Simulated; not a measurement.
## ZrB2 (P6/mmm): stress along the axis against strain, fitted and tested on a withheld row

System: ZrB2 (P6/mmm), 2 B and 1 Zr in the cell. From the study “ZrB2 (P6/mmm): modes against uniaxial strain along c”.

Method: DFT PBEsol, scalar-relativistic, plane waves, PAW; PAW set soft_1. Settings shared by all rows: cutoff 420 eV, 15×15×12 k-mesh. The PAW files were made for PBE; the program adapts parts of them to the functional of the run, but their partial waves stay those of PBE, an approximation that was not tested in this session. Only the zone centre was solved, so an instability at another wavevector cannot show here.

Stress is positive in compression; energies are extrapolated to zero smearing, and E0 is that at rest; the edges not held and the atoms are relaxed in each cell; all runs use 15×15×12 k points and Methfessel-Paxton smearing of 0.2 eV.

Results; the value marked ? is withheld:

```
strain (%)  stress along the axis (GPa)
        -4                        16.97
        -3                        12.59
        -2                         8.31
        -1                         4.10
         0                         0.00
         1                        -3.96
         2                        -7.79
         3                       -11.52
         4                            ?
```

Q: Fit the rows given and predict the stress along the axis at strain = 4 %.

**Law.** Hooke's law makes the stress proportional to the strain at first, and higher-order elasticity bends the line, so a cubic is fitted; stress is positive in compression. In symbols, σ = c0 + c1 x + c2 x² + c3 x³, x in %, with stress along the axis in GPa.

**Fit.** Least squares on 8 rows gives c0 = 0.013095, c1 = -4.0325, c2 = 0.058452 and c3 = 0.0016667.

| strain (%) | computed | fit | computed − fit |
| --- | --- | --- | --- |
| -4 | 16.97 | 16.972 | -0.002 |
| -3 | 12.59 | 12.592 | -0.002 |
| -2 | 8.31 | 8.299 | 0.011 |
| -1 | 4.10 | 4.102 | -0.002 |
| 0 | 0.00 | 0.013 | -0.013 |
| 1 | -3.96 | -3.959 | -0.001 |
| 2 | -7.79 | -7.805 | 0.015 |
| 3 | -11.52 | -11.513 | -0.007 |

The slope at zero strain gives a Young’s modulus of −100 c1 = 403 GPa along c.

**Prediction.** At strain = 4 % the law predicts -15.075 GPa. The computed value is -15.12 GPa, 0.045 below the prediction (0.3 % of it). The row lies beyond the fitted rows, so this is an extrapolation. The miss is 5.3 times the rms residual of the fit, 0.008.

Wall times in the study that this comes from, which may hold more runs than are used here (PBEsol, ZrB2, 3 atoms, k-mesh 15×15×12, cutoff 420 eV), all on 4 threads of AMD EPYC 9R14 (Zen 4), shared host:

| run | runs | wall time |
| --- | --- | --- |
| cell relaxation | 10 | 2.2 to 6.6 s each |
| DFPT phonons | 9 | 11 to 13 s each |

[Logs are printed without paths, hosts, clocks, repeated set-up lines and the standing remarks that a program may print on its own settings, such as how far it seeks lower states.]

[Hosts, paths, dates, database ids (printed as entryN), source tags and the programs' standing remarks are cut or masked in the printed files.]
